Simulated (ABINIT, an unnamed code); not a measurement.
# Rb3Sb (Fm-3m): changed settings of a GW run in ABINIT

Aim: change inputs of a GW run on Rb3Sb (Fm-3m) and see what moves.

Method: LDA and many-body steps on it, plane waves, in ABINIT 10.8.3.

## Step 1: Starting point

Symmetry: Fm-3m, No. 225, cubic system. The conventional cell has a = 8.863 Å, b = 8.863 Å, c = 8.863 Å, α = 90.00°, β = 90.00°, γ = 90.00°. Rb has 8 Rb at 3.84 Å nearest. Nearest to Rb lie 4 Sb at 3.84 Å and 4 Rb at 3.84 Å. Sb has 8 Rb at 3.84 Å nearest. Farther neighbours are not listed.

The cell and positions are those that the Materials Project relaxed with its own functionals (PBE, PBE+U or r2SCAN), kept fixed. Spin-orbit coupling is left out unless a step names it.

## Step 2: Screening, 2×2×2 mesh, 140 bands, screening to 114.3 eV

This step: ABINIT 10.8.3; RPA screening on LDA, plane waves, norm-conserving pseudopotentials.

The RPA dielectric matrix is built and inverted for each q.

The input, run.abi:

```
acell 3*1.0 Angstrom
rprim 
  -0.000000000000 4.431586290100 4.431586290100
  4.431586290100 -0.000000000000 4.431586290100
  4.431586290100 4.431586290100 -0.000000000000
ntypat 2
znucl 37 51
natom 4
typat 1 1 1 2
xred 
  0.000000000000 -0.000000000000 0.000000000000
  0.750000000000 0.750000000000 0.750000000000
  0.250000000000 0.250000000000 0.250000000000
  0.500000000000 0.500000000000 0.500000000000
pp_dirpath "pseudos"
pseudos "Rb.upf, Sb.upf"
ecut 40
ngkpt 2 2 2
nshiftk 1
shiftk 0 0 0
kptopt 1
chksymbreak 0
istwfk *1
occopt 1
irdwfk 1
optdriver 3
nband 140
ecuteps 4.2
inclvkb 2
awtr 1
symchi 1
indata_prefix "in"
outdata_prefix "out"
tmpdata_prefix "tmp"
```

Run with:

```bash
$ OMP_NUM_THREADS=1 mpirun -n 4 abinit run.abi > log
```

Log:

```text
.Version 10.8.3 of ABINIT. v10.8.2 released Aug 2026.

 Symmetries : space group Fm -3 m (#225); Bravais cF (face-center cubic)
[... echo of the input left out ...]
== DATASET  1 ==================================================================
-   mpi_nproc: 4, omp_nthreads: 1 (-1 if OMP is not activated)

--- !DatasetInfo
iteration_state: {dtset: 1, }
dimensions: {natom: 4, nkpt: 3, mband: 140, nsppol: 1, nspinor: 1, nspden: 1, mpw: 14211, }
cutoff_energies: {ecut:  40.0, pawecutdg:  -1.0, }
electrons: {nelect:   5.00000000E+01, charge:   0.00000000E+00, occopt:   1.00000000E+00, tsmear:   1.00000000E-02, }

 SCREENING: Calculation of the susceptibility and dielectric matrices

 Based on a program developped by R.W. Godby, V. Olevano, G. Onida, and L. Reining.
 Incorporated in ABINIT by V. Olevano, G.-M. Rignanese, and M. Torrent.
.Using double precision arithmetic ; gwpc =  8

[... cell and pseudopotentials left out ...]
--------------------------------------------------------------------------------

 ==== K-mesh for the wavefunctions ====
 Number of points in the irreducible wedge :     3
[... list of points left out ...]
 Together with 48 symmetry operations and time-reversal symmetry
 yields     8 points in the full Brillouin Zone.

 ==== Q-mesh for the screening function ====
 Number of points in the irreducible wedge :     3
[... list of points left out ...]
 Together with 48 symmetry operations and time-reversal symmetry
 yields     8 points in the full Brillouin Zone.

 setmesh: FFT mesh size selected  =    45x   45x   45
          total number of points  =        91125

 vcoul_init : cutoff-mode = AUXILIARY_FUNCTION
 q-points for optical limit:   1
     1)      0.000010    0.000020    0.000030

- screening: taking advantage of time-reversal symmetry
- Maximum band index for partially occupied states nbvw = 25
- Remaining bands to be divided among processors   nbcw = 115
- Number of bands treated by each node ~28

 Number of electrons calculated from density =   50.0000; Expected =   50.0000
 average of density, n =  0.042566
 r_s =    1.7767
 omega_plasma =   19.9016 [eV]

 calculating chi0 at frequencies [eV] :
  1    0.000000E+00    0.000000E+00
  2    0.000000E+00    1.990162E+01

--------------------------------------------------------------------------------
  q-point number  1        q = ( 0.000000, 0.000000, 0.000000) [r.l.u.]
--------------------------------------------------------------------------------
[... chi0 elements left out ...]
 For q-point:  0.000010 0.000020 0.000030
  dielectric constant = 114.2842
  dielectric constant without local fields = 135.8946

  Average fulfillment of the sum rule on Im[epsilon] for q-point    1 :     56.62  [%]
[... wings left out ...]
  q-point number  2        q = ( 0.500000, 0.000000, 0.000000) [r.l.u.]
--------------------------------------------------------------------------------
[... chi0 elements left out ...]
  Average fulfillment of the sum rule on Im[epsilon] for q-point    2 :     61.70  [%]

 [... 1 further q-points ...]
```

It took 49 s on 4 MPI ranks of Intel Xeon Platinum 8259CL at 2.50GHz (Skylake/Cascade Lake), shared host; peak memory 1.8 GiB; 3.2 min of CPU time.

This step gave:

| Quantity | Value |
| --- | --- |
| ε∞ with local fields, on this mesh, along the program's q direction | 114.3 |
| the same without local fields | 135.9 |
| plasma frequency | 19.90 eV |
| plane waves in the screening matrix | 531 |

Local fields lower ε∞ by 16 %. The value itself is an artefact of the mesh, where one narrow direct gap carries too much weight.

## Step 3: Base

The self-energy is evaluated for the states that the input lists, and the levels follow from it, in one-shot runs by the linearised quasiparticle equation.

This step: G0W0 on LDA, plane waves, norm-conserving pseudopotentials.

run.abi, as its differences from that of step 2:

```diff
@@ -25,8 +25,17 @@
 irdwfk 1
-optdriver 3
+optdriver 4
 nband 140
+gwcalctyp 0
+ecutsigx 40
+symsigma 1
+nkptgw 2
+kptgw 
+  0.5000000000 0.5000000000 0.0000000000
+  0.0000000000 0.0000000000 0.0000000000
+bdgw 
+  24 27
+  23 28
 ecuteps 4.2
-inclvkb 2
-awtr 1
-symchi 1
+irdscr 1
+ppmodel 1
 indata_prefix "in"
```

Log:

```text
.Version 10.8.3 of ABINIT. v10.8.2 released Aug 2026.

 Symmetries : space group Fm -3 m (#225); Bravais cF (face-center cubic)
[... echo of the input left out ...]
== DATASET  1 ==================================================================
-   mpi_nproc: 4, omp_nthreads: 1 (-1 if OMP is not activated)

--- !DatasetInfo
iteration_state: {dtset: 1, }
dimensions: {natom: 4, nkpt: 3, mband: 140, nsppol: 1, nspinor: 1, nspden: 1, mpw: 14211, }
cutoff_energies: {ecut:  40.0, pawecutdg:  -1.0, }
electrons: {nelect:   5.00000000E+01, charge:   0.00000000E+00, occopt:   1.00000000E+00, tsmear:   1.00000000E-02, }

 SIGMA: Calculation of the GW corrections

 Based on a program developped by R.W. Godby, V. Olevano, G. Onida, and L. Reining.
 Incorporated in ABINIT by V. Olevano, G.-M. Rignanese, and M. Torrent.
.Using double precision arithmetic ; gwpc =  8

[... cell and pseudopotentials left out ...]
--------------------------------------------------------------------------------

 ==== K-mesh for the wavefunctions ====
 Number of points in the irreducible wedge :     3
[... list of points left out ...]
 Together with 48 symmetry operations and time-reversal symmetry
 yields     8 points in the full Brillouin Zone.

 ==== Q-mesh for screening function ====
 Number of points in the irreducible wedge :     3
[... list of points left out ...]
 Together with 48 symmetry operations and time-reversal symmetry
 yields     8 points in the full Brillouin Zone.

 vcoul_init : cutoff-mode = AUXILIARY_FUNCTION
 q-points for optical limit:   1
     1)      0.000010    0.000020    0.000030
 setmesh: FFT mesh size selected  =    72x   72x   72
          total number of points  =       373248

 Number of electrons calculated from density =   50.0000; Expected =   50.0000
 average of density, n =  0.042566
 r_s =    1.7767
 omega_plasma =   19.9016 [eV]

 === KS Band Gaps ===
  >>>> For spin  1
   Minimum direct gap =   0.4401 [eV], located at k-point      :   0.0000  0.0000  0.0000
   Fundamental gap    =   0.2743 [eV], Top of valence bands at :   0.5000  0.5000  0.0000
                                       Bottom of conduction at :   0.0000  0.0000  0.0000
 SIGMA fundamental parameters:
 PLASMON POLE MODEL  1
 number of plane-waves for SigmaX                14211
 number of plane-waves for SigmaC and W            531
 number of plane-waves for wavefunctions         14211
 number of bands                                   140
 number of independent spin polarizations            1
 number of spinorial components                      1
 number of k-points in IBZ                           3
 number of q-points in IBZ                           3
 number of symmetry operations                      48
 number of k-points in BZ                            8
 number of q-points in BZ                            8
 number of frequencies for dSigma/dE                 9
 frequency step for dSigma/dE [eV]                0.25
 number of omega for Sigma on real axis              0
 max omega for Sigma on real axis  [eV]           0.00
 zcut for avoiding poles [eV]                     0.10

 EPSILON^-1 parameters (SCR file):
 dimension of the eps^-1 matrix on file            531
 dimension of the eps^-1 matrix used               531
 number of plane-waves for wavefunctions         14211
 number of bands                                   140
 number of q-points in IBZ                           3
 number of frequencies                               2
 number of real frequencies                          1
 number of imag frequencies                          1

 matrix elements of self-energy operator (all in [eV])

 Perturbative Calculation

--- !SelfEnergy_ee
iteration_state: {dtset: 1, }
kpoint     : [   0.500,    0.500,    0.000, ]
spin       : 1
KS_gap     :    1.338
QP_gap     :    1.859
Delta_QP_KS:    0.521
data: !SigmaeeData |
     Band     E0 <VxcDFT>   SigX SigC(E0)      Z dSigC/dE  Sig(E)    E-E0       E
       24   2.139 -10.399 -11.729   1.365   0.767  -0.303 -10.372   0.027   2.165
       25   2.139 -10.399 -11.729   1.365   0.767  -0.303 -10.372   0.027   2.165
       26   3.477  -7.506  -3.439  -3.377   0.795  -0.259  -6.958   0.548   4.025
       27   3.736  -7.428  -3.218  -3.453   0.795  -0.258  -6.826   0.602   4.338

--- !SelfEnergy_ee
iteration_state: {dtset: 1, }
kpoint     : [   0.000,    0.000,    0.000, ]
spin       : 1
KS_gap     :    0.440
QP_gap     :    1.049
Delta_QP_KS:    0.609
data: !SigmaeeData |
     Band     E0 <VxcDFT>   SigX SigC(E0)      Z dSigC/dE  Sig(E)    E-E0       E
       23   1.973 -10.096 -11.368   1.326   0.768  -0.302 -10.054   0.042   2.014
       24   1.973 -10.096 -11.368   1.326   0.768  -0.302 -10.054   0.042   2.014
       25   1.973 -10.096 -11.368   1.326   0.768  -0.302 -10.054   0.042   2.014
       26   2.413  -8.104  -4.066  -3.218   0.794  -0.260  -7.453   0.651   3.064
       27   4.308  -7.531  -3.343  -3.382   0.797  -0.255  -6.889   0.642   4.950
       28   4.308  -7.531  -3.343  -3.382   0.797  -0.255  -6.889   0.642   4.950

== END DATASET(S) ==============================================================
================================================================================

 -outvars: echo values of variables after computation  --------
           etotal      0.0000000000E+00
            nband         140
             nkpt           3
          spgroup         225
 [... the other variables as echoed above ...]

 Calculation completed.
```

The job ended after 30 s (4 MPI ranks; peak memory 2.1 GiB; 2 min of CPU time).

Numbers from this step:

```yaml
g0w0_gap_on_the_points_computed: 0.899 eV
starting_gap_on_the_mesh: 0.2743 eV
k_of_the_valence_top: 0.5, 0.5, 0
k_of_the_conduction_bottom: 0, 0, 0
z_at_the_valence_top: 0.767
z_at_the_conduction_bottom: 0.794
least_direct_g0w0_gap_on_the_computed_points: 1.050 eV
```

The gap on the mesh goes from 0.27 eV to 0.90 eV, a correction of +0.62 eV.

(Part 1 of 2 ends here.)

[Paths, hosts, dates, memory and timing lines, banners, echoed tables and standing remarks are left out of the program output.]

[Logs are printed without paths, hosts, clocks, repeated set-up lines and the standing remarks that a program may print on its own settings, such as how far it seeks lower states.]

[Runs of the session that timed out or met a known fault of the program may be left out.]

[Hosts, paths, dates, database ids (printed as entryN), source tags and the programs' standing remarks are cut or masked in the printed files.]

[G0W0 gaps are taken among the corrected bands and points alone; a level outside them can change the order at an edge.]

[Where the unnamed code stands beside ABINIT at settings called matched, ABINIT's density can come from a denser mesh and the files from another edition; pairs whose starting gaps differed by over 0.03 eV were left out, so agreement reads better than it is.]
